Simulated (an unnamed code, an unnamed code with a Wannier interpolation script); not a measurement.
Rows from a G0W0 calculation on Zr3N4 (I-43d) (unnamed code; G0W0 on LDA, plane waves, PAW; 4×4×4 mesh, 638 empty bands, screening to 150 eV), in eV. Spin-orbit coupling is left out.

| row | k | band | start | Σx | Σc at the solution | Vxc |
| --- | --- | --- | --- | --- | --- | --- |
| A | Γ | v4 | 14.668 | -20.862 | 2.751 | -18.051 |
| B | Γ | c3 | 17.358 | -11.387 | -4.792 | -16.911 |
| C | Γ | c6 | 19.276 | -12.236 | -5.317 | -18.326 |
| D | Γ | c1 | 16.538 | -11.124 | -4.540 | -16.350 |
| E | Γ | v1 | 15.917 | -21.096 | 2.392 | -18.729 |
| F | Γ | v7 | 14.096 | -19.925 | 2.450 | -17.448 |

Give the quasiparticle energies and the shift of each level.

The quasiparticle equation reads E = start + Σx + Σc(E) − Vxc.

| row | E (eV) | shift (eV) |
| --- | --- | --- |
| A | 14.608 | −0.060 |
| B | 18.091 | +0.732 |
| C | 20.049 | +0.773 |
| D | 17.224 | +0.686 |
| E | 15.941 | +0.024 |
| F | 14.068 | −0.028 |

Limits: not at the basis limit; no spin-orbit coupling; coarse k mesh.

Run time: 81 s on 1 × NVIDIA H100 80GB HBM3 (shared by up to 6 runs) with 3 threads of AMD EPYC 7R13 (Zen 3), shared host (unnamed code, G0W0, LDA, Zr3N4, 14 atoms, k-mesh 4×4×4, cutoff 420 eV, 638 empty bands, screening cutoff 150 eV, contour deformation).

[Runs of the session that timed out or met a known fault of the program may be left out.]

[Hosts, paths, dates, database ids (printed as entryN), source tags and the programs' standing remarks are cut or masked in the printed files.]
